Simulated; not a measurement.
# H_Al in AlH3 (R-3c), charge −1

Aim: the structure, spin and electronic states of H_Al in AlH3 (R-3c) with charge −1. The model is a cell of 64 host atoms with 1 Al taken out and 1 H put in.

Method: plane-wave PAW DFT, LDA; relaxation and single points of a defect supercell at fixed charge in a uniform background.

## 1. Set-up

The cell holds 64 atoms: 15 Al and 49 H. Its edges and angles: a = 9.236 Å, b = 9.236 Å, c = 9.236 Å, α = 55.4°, β = 55.4°, γ = 55.4°. It derives from AlH3 (space group R-3c). Nearest the centre at fractional (0.500, 0.500, 0.500): H58 at 0.00 Å, H56 at 1.71 Å, H13 at 1.71 Å, H23 at 1.71 Å, H38 at 1.71 Å, H28 at 1.71 Å, H43 at 1.71 Å, H39 at 3.04 Å. The cell carries charge −1.

As a file:

```xyz
64
Lattice="4.2944 2.4794 7.7916 -4.2944 2.4794 7.7916 0.0000 -4.9587 7.7916" Properties=species:S:1:pos:R:3 pbc="T T T"
Al    0.0000    0.0000    5.8437
Al    0.0000    0.0000    0.0000
H    -0.7360    1.2045    4.8698
H     1.4112    0.0352    4.8698
H     0.6751    1.2397    6.8177
H    -1.4112   -0.0352    6.8177
H     0.7360   -1.2045    6.8177
H    -0.6751   -1.2397    4.8698
Al    0.0000   -2.4794    9.7396
Al    0.0000   -2.4794    3.8958
H    -0.7360   -1.2748    8.7656
H     1.4112   -2.4442    8.7656
H     0.6751   -1.2397   10.7135
H    -1.4112   -2.5145   10.7135
H     0.7360   -3.6839   10.7135
H    -0.6751   -3.7190    8.7656
Al   -2.1472    1.2397    9.7396
Al   -2.1472    1.2397    3.8958
H    -2.8832    2.4442    8.7656
H    -0.7360    1.2748    8.7656
H    -1.4720    2.4794   10.7135
H    -3.5584    1.2045   10.7135
H    -1.4112    0.0352   10.7135
H    -2.8223    0.0000    8.7656
Al   -2.1472   -1.2397   13.6354
Al   -2.1472   -1.2397    7.7916
H    -2.8832   -0.0352   12.6614
H    -0.7360   -1.2045   12.6614
H    -1.4720    0.0000   14.6093
H    -3.5584   -1.2748   14.6093
H    -1.4112   -2.4442   14.6093
H    -2.8223   -2.4794   12.6614
Al    2.1472    1.2397    9.7396
Al    2.1472    1.2397    3.8958
H     1.4112    2.4442    8.7656
H     3.5584    1.2748    8.7656
H     2.8223    2.4794   10.7135
H     0.7360    1.2045   10.7135
H     2.8832    0.0352   10.7135
H     1.4720    0.0000    8.7656
Al    2.1472   -1.2397   13.6354
Al    2.1472   -1.2397    7.7916
H     1.4112   -0.0352   12.6614
H     3.5584   -1.2045   12.6614
H     2.8223    0.0000   14.6093
H     0.7360   -1.2748   14.6093
H     2.8832   -2.4442   14.6093
H     1.4720   -2.4794   12.6614
Al    0.0000    2.4794   13.6354
Al    0.0000    2.4794    7.7916
H    -0.7360    3.6839   12.6614
H     1.4112    2.5145   12.6614
H     0.6751    3.7190   14.6093
H    -1.4112    2.4442   14.6093
H     0.7360    1.2748   14.6093
H    -0.6751    1.2397   12.6614
Al    0.0000    0.0000   17.5312
H     0.0000    0.0000   11.6875
H    -0.7360    1.2045   16.5572
H     1.4112    0.0352   16.5572
H     0.6751    1.2397   18.5052
H    -1.4112   -0.0352   18.5052
H     0.7360   -1.2045   18.5052
H    -0.6751   -1.2397   16.5572
```

Known beforehand: the electronic dielectric constant, (5.15, 5.15, 5.35), and the static one, (11.67, 11.67, 14.54), computed on the host (DFPT, LDA).

The cell's shortest repeat is 8.6 Å.

The total moment is held at 1 μB.

## 2. Geometry, LDA

Random displacements of about 0.03 Å break the site symmetry at the start, so that the relaxation can reach a distorted minimum if there is one. Forces are taken at the zone centre alone. The cell holds 1 electron more than the neutral one, with a uniform background that keeps it neutral on the whole. The electron count is odd, so at least one spin is unpaired; this run locks the moment at 1 μB.

A first try with fixed occupations did not converge (60 cycles in all, 21 s). This run has a Fermi–Dirac width of 0.01 eV.

qm1_M1.relax_smeared/input.yaml

```yaml
crystal:
  lattice:
    - [2.14718722, 1.23967914, 3.89582123]
    - [-2.14718722, 1.23967914, 3.89582123]
    - [0.0, -2.47935823, 3.89582125]
  atoms:
    - { symbol: Al, position: [0.5, 0.5, 0.5] }
    - { symbol: Al, position: [0.0, 0.0, 0.0] }
    - { symbol: H, position: [0.40721507, 0.75, 0.09278493] }
    - { symbol: H, position: [0.75, 0.09278493, 0.40721507] }
    - { symbol: H, position: [0.90721507, 0.59278493, 0.25] }
    - { symbol: H, position: [0.25, 0.90721507, 0.59278493] }
    - { symbol: H, position: [0.59278493, 0.25, 0.90721507] }
    - { symbol: H, position: [0.09278493, 0.40721507, 0.75] }
  supercell: [2, 2, 2]
  defects: [{ substitution: { at: 57, symbol: H } }]
total_charge: -1
basis:
  ecutwfc: 420
  xc_grid: 2
hamiltonian:
  xc: lda
kpoints:
  mp_grid: { grid: [1, 1, 1] }
magnetization:
  spin_polarized: true
  initial_magnetization: 1
  spin_locking: { lock_magnetization: hard }
scf:
  occupations: { method: fermi_dirac, width: 0.01 }
  max_iter: 60
output:
  forces: true
  charged_corrections:
    epsilon: [5.15, 5.15, 5.35]
    static_epsilon: [11.67, 11.67, 14.54]
relax:
  f_tol: 0.02
  max_steps: 80
  random_displacement: { amplitude: 0.03, seed: 6343 }
checkpoint:
  write: "../qm1_M1.relax_smeared.run"
  compress: false
  write_wavefunctions: true
  write_every: 100000
```

The run is started by

```
dft run input.yaml --threads 2 --pin off --max-ram 3768MiB --backend cpu --events-out ev --progress --plain --runs-dir out
```

Numbers of over 12 decimals in the logs are rounded to 6 here.

Log:

```text
[... repeated set-up lines and file paths are left out, and long positions are rounded to six places ...]
Engine: dft, aarch64-unknown-linux-gnu
Pseudopotentials: kind: paw
Pseudopotential: Al, paw, valence charge 3, recommended cutoff 420 eV (normal), Al.paw
Pseudopotential: H, paw, valence charge 1, recommended cutoff 420 eV (normal), H.paw
Functional definition: SPW92
  exchange = slater_x
  correlation = pw_c
Crystal: 64 atoms, lattice volume = 497.759 Å³
Basis set: ecut = 420 eV, 9777 PW (Γ), exchange–correlation on 128×128×128 points (8 copies of the dense FFT grid, shifted against one another)
Bands: 112, of which v1, the nominal top of the filled ones, is band 48 counted from 1 (47 counted from 0)
Symmetry: 1 space group operations
k-points: 1
Non-local potential: Al, projectors of the file, l = 0: 2, l = 1: 2, l = 2: 1
Non-local potential: H, projectors of the file, l = 0: 2, l = 1: 1
PAW form: soft (Blöchl's): semilocal exchange-correlation on the pseudo side does not see the compensation charge
PAW frozen core: Al, regenerated for the run's functional, and the local potential with it (the file was generated under x = pbe(κ = 0.804, μ = 0.219515), c = pbe(β = 0.066725))
PAW one-centre angular grid: Al, 110 points (default); XC on 64 Gauss nodes
PAW one-centre angular grid: H, 110 points (default); XC on 64 Gauss nodes
Starting moments: Σ|m| = 1 μB on 64 of 64 sites
Initial wavefunctions: pseudopotential atomic-orbital guess
Functional: x = slater, c = lda
SCF iter   1: F=—  HF=-8458.216393 eV  |F-HF|=—  |Δ(HF+E_count)|=         —  Δρ=4.22e-2 (↑4.22e-2 ↓4.17e-2)  dr2=2.63e1  dr2_m=6.45e-2  M=1.000 μB ∫|m|=1.018 μB  β_m=0.30  ethr=3.10e-3  ⟨swp⟩=6.0  Hψ=1084  notcnv=0  defer=81
preconditioner: auto → Resta (q_TF=auto, 2.070 Å⁻¹)  ε∞=2.9  [insulator: Δε(μ)=0.069 eV  Ē_g=11.710 eV  σ=0.010 eV  W_gap=0.94  n_scr=70 (ndim 8)  ℏωp=16.2 eV  f_vac=0.000  D(μ)=5.98/eV (n_scr^D=26)  ε∞_Penn≈2.9]
spin=Collinear: Resta preconditioning applied to the charge; magnetization (m = ρ↑ − ρ↓) channel mixes plain (no charge-response kernel on spin).
SCF iter   2: F=—  HF=-8453.171186 eV  |F-HF|=—  |Δ(HF+E_count)|=    5.05e0  Δρ=2.88e-2 (↑2.88e-2 ↓2.85e-2)  dr2=1.25e1  dr2_m=3.50e-2  M=1.000 μB ∫|m|=1.017 μB  β_m=0.61  ethr=3.10e-3  ⟨swp⟩=3.0  Hψ=356  notcnv=0  defer=104
SCF iter   3: F=—  HF=-8449.396451 eV  |F-HF|=—  |Δ(HF+E_count)|=    3.77e0  Δρ=1.56e-2 (↑5.66e-3 ↓1.56e-2)  dr2=4.23e0  dr2_m=1.45e-1  M=1.000 μB ∫|m|=1.042 μB  β_m=0.49  ethr=3.10e-3  ⟨swp⟩=2.5  Hψ=221  notcnv=0  defer=104
SCF iter   4: F=—  HF=-8448.702201 eV  |F-HF|=—  |Δ(HF+E_count)|=   6.94e-1  Δρ=8.63e-3 (↑2.14e-3 ↓8.63e-3)  dr2=9.51e-1  dr2_m=6.45e-2  M=1.000 μB ∫|m|=1.048 μB  β_m=0.45  ethr=3.10e-3  ⟨swp⟩=1.5  Hψ=259  notcnv=0  defer=114
SCF iter   5: F=—  HF=-8448.606065 eV  |F-HF|=—  |Δ(HF+E_count)|=   9.61e-2  Δρ=6.66e-3 (↑1.64e-3 ↓6.66e-3)  dr2=4.84e-1  dr2_m=4.46e-2  M=1.000 μB ∫|m|=1.055 μB  β_m=0.73  ethr=1.00e-3  ⟨swp⟩=1.5  Hψ=113  notcnv=0  defer=114
SCF iter   6: F=—  HF=-8448.615582 eV  |F-HF|=—  |Δ(HF+E_count)|=   9.52e-3  Δρ=7.17e-3 (↑8.54e-4 ↓7.17e-3)  dr2=6.08e-1  dr2_m=5.02e-2  M=1.000 μB ∫|m|=1.074 μB  β_m=0.60  ethr=5.09e-4  ⟨swp⟩=2.0  Hψ=210  notcnv=0  defer=114
SCF iter   7: F=—  HF=-8448.578145 eV  |F-HF|=—  |Δ(HF+E_count)|=   3.74e-2  Δρ=5.57e-3 (↑4.03e-4 ↓5.57e-3)  dr2=3.42e-1  dr2_m=3.30e-2  M=1.000 μB ∫|m|=1.068 μB  β_m=0.43  ethr=5.09e-4  ⟨swp⟩=1.0  Hψ=184  notcnv=0  defer=114
SCF iter   8: F=—  HF=-8448.558082 eV  |F-HF|=—  |Δ(HF+E_count)|=   2.01e-2  Δρ=1.49e-3 (↑1.93e-4 ↓1.49e-3)  dr2=2.50e-2  dr2_m=2.24e-3  M=1.000 μB ∫|m|=1.053 μB  β_m=0.69  ethr=3.60e-4  ⟨swp⟩=1.5  Hψ=111  notcnv=0  defer=114
SCF iter   9: F=—  HF=-8448.557222 eV  |F-HF|=—  |Δ(HF+E_count)|=   8.60e-4  Δρ=8.31e-4 (↑5.45e-5 ↓8.31e-4)  dr2=7.54e-3  dr2_m=7.93e-4  M=1.000 μB ∫|m|=1.053 μB  β_m=0.61  ethr=2.63e-5  ⟨swp⟩=1.5  Hψ=117  notcnv=0  defer=114
SCF iter  10: F=—  HF=-8448.557124 eV  |F-HF|=—  |Δ(HF+E_count)|=   9.73e-5  Δρ=2.74e-4 (↑2.86e-5 ↓2.74e-4)  dr2=8.49e-4  dr2_m=8.70e-5  M=1.000 μB ∫|m|=1.053 μB  β_m=0.61  ethr=7.93e-6  ⟨swp⟩=1.0  Hψ=167  notcnv=0  defer=114
SCF iter  11: F=—  HF=-8448.557090 eV  |F-HF|=—  |Δ(HF+E_count)|=   3.46e-5  Δρ=5.08e-5 (↑1.13e-5 ↓5.08e-5)  dr2=3.22e-5  dr2_m=2.96e-6  M=1.000 μB ∫|m|=1.053 μB  β_m=0.68  ethr=8.94e-7  ⟨swp⟩=1.5  Hψ=113  notcnv=0  defer=114
SCF iter  12: F=—  HF=-8448.557088 eV  |F-HF|=—  |Δ(HF+E_count)|=   1.63e-6  Δρ=1.21e-5 (↑3.84e-6 ↓1.21e-5)  dr2=1.99e-6  dr2_m=1.81e-7  M=1.000 μB ∫|m|=1.053 μB  β_m=0.67  ethr=1.05e-8  ⟨swp⟩=3.0  Hψ=395  notcnv=0
SCF iter  13: F=—  HF=-8448.557088 eV  |F-HF|=—  |Δ(HF+E_count)|=   5.48e-8  Δρ=1.10e-5 (↑1.25e-6 ↓1.10e-5)  dr2=1.32e-6  dr2_m=1.38e-7  M=1.000 μB ∫|m|=1.053 μB  β_m=0.64  ethr=2.10e-9  ⟨swp⟩=2.0  Hψ=328  notcnv=0
SCF iter  14: F=-8448.557088 eV  HF=-8448.557088 eV  |F-HF|=7.05e-9  |Δ(HF+E_count)|=   5.27e-8  Δρ=9.52e-7 (↑3.75e-7 ↓9.52e-7)  dr2=1.17e-8  dr2_m=1.32e-9  M=1.000 μB ∫|m|=1.053 μB  ethr=1.39e-9  ⟨swp⟩=1.5  Hψ=269  notcnv=0
SCF 1 converged in 14 iterations: F = -8448.557088 eV  dr2 = 1.17e-8
  greatest PAW one-centre occupation: 0.399 electrons in one spin orbital (limit 2), on the Al atom at site 8 (counted from 0), in its partial waves of l = 0
relax step   1: F+E_penalty+E_count = -8448.55708809 eV  Δ(F+E_penalty+E_count) = +0.000e0 eV  max|allowed force component| = 6.994e-1 eV/Å  Δτ_max = 0.0000 Å  (14 SCF iters, dr2 threshold 1.00e-5 eV, accepted)
[... the SCF cycles and remarks between the steps are left out from here to the last step ...]
relax step   2: F+E_penalty+E_count = -8449.20235046 eV  Δ(F+E_penalty+E_count) = -6.453e-1 eV  max|allowed force component| = 5.515e-1 eV/Å  Δτ_max = 0.1966 Å  (11 SCF iters, dr2 threshold 3.06e-5 eV, accepted)
relax step   3: F+E_penalty+E_count = -8449.48123231 eV  Δ(F+E_penalty+E_count) = -2.789e-1 eV  max|allowed force component| = 1.078e0 eV/Å  Δτ_max = 0.2000 Å  (9 SCF iters, dr2 threshold 1.90e-5 eV, accepted)
relax step   4: F+E_penalty+E_count = -8449.88468588 eV  Δ(F+E_penalty+E_count) = -4.035e-1 eV  max|allowed force component| = 1.254e0 eV/Å  Δτ_max = 0.1931 Å  (7 SCF iters, dr2 threshold 1.00e-4 eV, accepted)
relax step   5: F+E_penalty+E_count = -8450.26182353 eV  Δ(F+E_penalty+E_count) = -3.771e-1 eV  max|allowed force component| = 1.127e0 eV/Å  Δτ_max = 0.1935 Å  (6 SCF iters, dr2 threshold 1.00e-4 eV, accepted)
[...]
relax step  12: F+E_penalty+E_count = -8451.36061711 eV  Δ(F+E_penalty+E_count) = -1.321e-1 eV  max|allowed force component| = 5.189e-1 eV/Å  Δτ_max = 0.1954 Å  (5 SCF iters, dr2 threshold 7.06e-5 eV, accepted)
relax step  13: F+E_penalty+E_count = -8451.45494234 eV  Δ(F+E_penalty+E_count) = -9.433e-2 eV  max|allowed force component| = 6.495e-1 eV/Å  Δτ_max = 0.1932 Å  (6 SCF iters, dr2 threshold 1.00e-4 eV, accepted)
relax step  14: F+E_penalty+E_count = -8451.58871756 eV  Δ(F+E_penalty+E_count) = -1.338e-1 eV  max|allowed force component| = 2.451e-1 eV/Å  Δτ_max = 0.2000 Å  (5 SCF iters, dr2 threshold 1.00e-4 eV, accepted)
relax step  15: F+E_penalty+E_count = -8451.60825255 eV  Δ(F+E_penalty+E_count) = -1.953e-2 eV  max|allowed force component| = 2.839e-1 eV/Å  Δτ_max = 0.1956 Å  (6 SCF iters, dr2 threshold 8.55e-6 eV, accepted)
relax step  16: F+E_penalty+E_count = -8451.60231991 eV  Δ(F+E_penalty+E_count) = +5.933e-3 eV  max|allowed force component| = 1.704e-1 eV/Å  Δτ_max = 0.1393 Å  (5 SCF iters, dr2 threshold 1.15e-5 eV, rejected (line search))
relax step  17: F+E_penalty+E_count = -8451.62854203 eV  Δ(F+E_penalty+E_count) = -2.029e-2 eV  max|allowed force component| = 8.322e-2 eV/Å  Δτ_max = 0.0677 Å  (7 SCF iters, accepted)
relax step  18: F+E_penalty+E_count = -8451.62878261 eV  Δ(F+E_penalty+E_count) = -2.406e-4 eV  max|allowed force component| = 6.073e-2 eV/Å  Δτ_max = 0.1000 Å  (6 SCF iters, dr2 threshold 5.95e-7 eV, accepted)
relax step  19: F+E_penalty+E_count = -8451.63133747 eV  Δ(F+E_penalty+E_count) = -2.555e-3 eV  max|allowed force component| = 1.755e-2 eV/Å  Δτ_max = 0.0328 Å  (6 SCF iters, accepted)
SCF iter   1: F=—  HF=-8451.631679 eV  |F-HF|=—  |Δ(HF+E_count)|=         —  Δρ=3.70e-4 (↑3.70e-4 ↓3.41e-4)  dr2=1.40e-3  dr2_m=1.99e-5  M=1.000 μB ∫|m|=1.046 μB  β_m=0.30  ethr=2.24e-5  ⟨swp⟩=5.0  Hψ=624  notcnv=0  defer=83
SCF iter   2: F=—  HF=-8451.631524 eV  |F-HF|=—  |Δ(HF+E_count)|=   1.55e-4  Δρ=2.62e-4 (↑2.62e-4 ↓2.42e-4)  dr2=6.96e-4  dr2_m=1.01e-5  M=1.000 μB ∫|m|=1.046 μB  β_m=0.65  ethr=1.47e-6  ⟨swp⟩=1.0  Hψ=258  notcnv=0  defer=114
SCF iter   3: F=—  HF=-8451.631370 eV  |F-HF|=—  |Δ(HF+E_count)|=   1.54e-4  Δρ=9.34e-6 (↑9.34e-6 ↓8.52e-6)  dr2=1.69e-6  dr2_m=1.08e-8  M=1.000 μB ∫|m|=1.046 μB  β_m=0.72  ethr=7.33e-7  ⟨swp⟩=2.0  Hψ=202  notcnv=0  defer=114
SCF iter   4: F=—  HF=-8451.631548 eV  |F-HF|=—  |Δ(HF+E_count)|=   1.78e-4  Δρ=3.21e-6 (↑3.21e-6 ↓2.44e-6)  dr2=2.00e-7  dr2_m=5.37e-9  M=1.000 μB ∫|m|=1.046 μB  β_m=0.79  ethr=1.05e-10  ⟨swp⟩=4.0  Hψ=517  notcnv=0
SCF iter   5: F=-8451.631548 eV  HF=-8451.631548 eV  |F-HF|=5.30e-9  |Δ(HF+E_count)|=   1.36e-9  Δρ=6.76e-7 (↑6.76e-7 ↓6.20e-7)  dr2=1.38e-8  dr2_m=1.63e-10  M=1.000 μB ∫|m|=1.046 μB  ethr=1.05e-10  ⟨swp⟩=3.0  Hψ=420  notcnv=0
SCF 20 converged in 5 iterations: F = -8451.631548 eV  dr2 = 1.38e-8
relax step  20: F+E_penalty+E_count = -8451.63154783 eV  Δ(F+E_penalty+E_count) = -2.104e-4 eV  max|allowed force component| = 1.600e-2 eV/Å  Δτ_max = 0.0234 Å  (5 SCF iters, accepted)
NSCF: frozen V_eff on 1 k-points
the band table was solved once a step of the walk had ended and its energy, with any forces and stress, was formed, with the checks that follow a solve (1358 applications of the Hamiltonian). They found nothing against the state; [...]
SCF converged after 5 iterations
Magnetization: 1.0000 μB (48.0000 up, 47.0000 down)
Absolute magnetization: 1.0513 μB (∫|ρ↑−ρ↓|, with the PAW one-centre terms)
Spin contamination: 0.0012 ħ² per cell (⟨S²⟩ above its minimum at these occupations)
Per-site moments (μB) at R_I (Å): [(0.000333843, 0.709278), (-4.005834551880707e-5, 0.705132), (-0.00013682, 0.712705), [... 61 left out ...]
Free energy (F): -8451.631548 eV
Harris-Foulkes:  -8451.631548 eV  (|F-HF|=5.30e-9)
Internal energy: -8451.631548 eV  (E = F + TS)
E sigma→0 (E₀):  -8451.631548 eV
Entropy (-TS):   -0.000000 eV (-0.000 meV/atom)
Fermi energy:    3.625054 (↑ 3.625112, ↓ 2.740461) eV
--- Per-component energies (eV) ---
  E_band       = -177.296295
  E_kinetic    = 1040.911762
  E_local      = -650.955999  (includes V_loc(G=0)·N_el)
  E_nonlocal   = 225.039847
  E_hartree    = 159.346530
  E_xc         = -1035.197367
  E_vxc        = -1021.230279  (∫ρ·V_xc dr)
  E_paw        = -6672.455968  (= ΣΔE_a)
  E_vpaw       = -89.694148  (= ΣTr[D̂ρ^β])
  E_aug_tail   = -0.060728  (compensation charges beyond the density's cutoff)
  E_ewald      = -1519.095373
  E_core_change = 0.835748  (= ΣΔE_core)
  E_smearing   = -0.000000  (= −TS)
  E_closure    = -0.000000  (closes the sum)
  E_deformation_potential = -10.554906  (in the stress; not in F)
  Σ components = -8451.631548   (vs F -8451.631548, Δ=0.00e0)
--- Forces (eV/Å), atoms counted from 1 ---
  atom   1  Al    -0.00125236    -0.00188770    -0.00059469
  atom   2  Al     0.00369729    -0.00441487    -0.00204649
  [... 10 atoms left out ...]
  atom  13  H     -0.00129919    -0.00630017    -0.00556432
  [... 9 atoms left out ...]
  atom  23  H     -0.00001258     0.01600222     0.00133014
  [... 3 atoms left out ...]
  atom  27  H      0.00622612    -0.00078502    -0.00041131
  atom  28  H      0.00630538     0.00480046     0.01167974
  [... 9 atoms left out ...]
  atom  38  H      0.00574203     0.00015378    -0.00502628
  atom  39  H     -0.00172067    -0.00224333     0.00100311
  [... 3 atoms left out ...]
  atom  43  H     -0.01082459    -0.00274851    -0.00799311
  [... 8 atoms left out ...]
  atom  52  H     -0.00066798     0.00105763    -0.00065745
  [... 3 atoms left out ...]
  atom  56  H      0.00152167    -0.00644539    -0.00432761
  [... 1 atom left out ...]
  atom  58  H     -0.00326462     0.01431049     0.01045512
  [... 6 atoms left out ...]
  max |Σ_I F_I| component: 2.97e-5 eV/Å
--- Charged-cell corrections in eV (Makov–Payne, q = -1.000 e, ε = [11.670, 11.670, 14.540]) ---
  F (periodic)     = -8451.631548  (uncorrected; the corrections below are reported, never added to it)
  E_corr1          = +0.208954  (monopole, q²α_M/2ε̄L, of the cell on which ε is isotropic)
  F Makov-Payne    = -8451.422593  (F + E_corr1; no measured alignment; for a localised charge, not one spread in a band: unchecked)
  no potential alignment in this run, which stands beside a crystal: run the host's input off dft write-host-input, and read the two finished runs by dft place-levels (neither reads a slab, a wire or a sheet, whose cell leaves a vacuum)
--- Band table (eV) ---
  k-point 0 ↑: bands = ["-7.9014", "-5.9490", "-5.7870", "-5.5306", [... 104 left out ...] "13.0385", "13.1462", "13.3091", "13.3913"]
  k-point 0 ↓: bands = ["-7.8688", "-5.9285", "-5.7308", "-5.5053", [... 104 left out ...] "13.0928", "13.2012", "13.3502", "13.4462"]
--- Relaxed structure (20 steps of the walk, 19 accepted, 0 SCFs on fresh bases) ---
  F+E_penalty+E_count = -8451.63154783 eV   max|allowed force component| = 1.600e-2 eV/Å
  atoms:
    - { symbol: Al, position: [0.247664, 0.251406, 0.249521] }
    - { symbol: Al, position: [0.001300, -0.001799, 0.011570] }
    [... 10 atoms left out ...]
    - { symbol: H, position: [0.463114, 0.280464, 0.630748] }
    [... 9 atoms left out ...]
    - { symbol: H, position: [0.285060, 0.634867, 0.501168] }
    [... 3 atoms left out ...]
    - { symbol: H, position: [0.187094, 0.911500, 0.542025] }
    - { symbol: H, position: [0.309336, 0.623915, 0.588358] }
    [... 9 atoms left out ...]
    - { symbol: H, position: [0.620336, 0.466312, 0.278337] }
    - { symbol: H, position: [0.787748, 0.129794, 0.455717] }
    [... 3 atoms left out ...]
    - { symbol: H, position: [0.701291, 0.406879, 0.526978] }
    [... 8 atoms left out ...]
    - { symbol: H, position: [0.885054, 0.545420, 0.199402] }
    [... 3 atoms left out ...]
    - { symbol: H, position: [0.551489, 0.709336, 0.379748] }
    [... 1 atom left out ...]
    - { symbol: H, position: [0.643237, 0.342854, 0.569389] }
    [... 6 atoms left out ...]
```

It took 82 s on 2 threads of Arm Neoverse V2, shared host; peak memory 0.64 GiB.

Relaxation path:

```csv
step,energy less that of the first step (eV),largest force component (eV/Å)
1,0.0000,0.6994
2,-0.6453,0.5515
3,-0.9241,1.0777
4,-1.3276,1.2539
5,-1.7047,1.1271
6,-2.0312,0.7627
7,-2.2663,0.4731
8,-2.4292,0.1953
9,-2.5190,0.2128
10,-2.5800,0.1684
11,-2.6714,0.3359
12,-2.8035,0.5189
13,-2.8979,0.6495
14,-3.0316,0.2451
15,-3.0512,0.2839
16,-3.0452,0.1704
17,-3.0715,0.0832
18,-3.0717,0.0607
19,-3.0742,0.0175
20,-3.0745,0.0160
```

Relaxation step 16 was tried and not accepted.

The atoms that moved most (Å, from the sites as typed, ahead of the random displacement, the mean shift of all atoms taken out):

```csv
atom,dx,dy,dz,length
H58,1.291,-0.378,0.429,1.412
H28,-0.614,0.602,-0.809,1.181
H23,-0.090,-0.239,0.355,0.438
H27,-0.227,0.072,0.118,0.265
H43,-0.146,0.170,0.075,0.237
Al41,0.042,-0.146,0.092,0.177
H35,0.055,0.070,-0.134,0.160
H38,-0.074,0.110,-0.082,0.156
```

The largest force component ends at 0.0160 eV/Å, within the tolerance of 0.02 eV/Å. The energy fell by 3.07 eV, counted from the randomly displaced start.

Neighbours of H58 at the end:

```csv
atom,distance (Å)
H43,0.806
H13,1.752
Al41,2.102
H39,2.128
H48,2.199
H38,2.337
H44,2.391
H56,2.635
H46,2.657
H28,2.664
```

Among the atoms that came to bonding distance: H43–H58 0.81 Å (from 1.71); H23–H28 0.89 Å (from 2.41).

[end of part 1 of 2]

[Logs are printed without paths, hosts, clocks, repeated set-up lines and the standing remarks that a program may print on its own settings, such as how far it seeks lower states.]

[Hosts, paths, dates, database ids (printed as entryN), source tags and the programs' standing remarks are cut or masked in the printed files.]

[A defect's name tells the site on which it was built; relaxed atoms can leave that site.]

[For some hosts the program warned that the k-mesh of the response run may be too coarse for force constants and the static dielectric constant; such warnings are not shown here.]
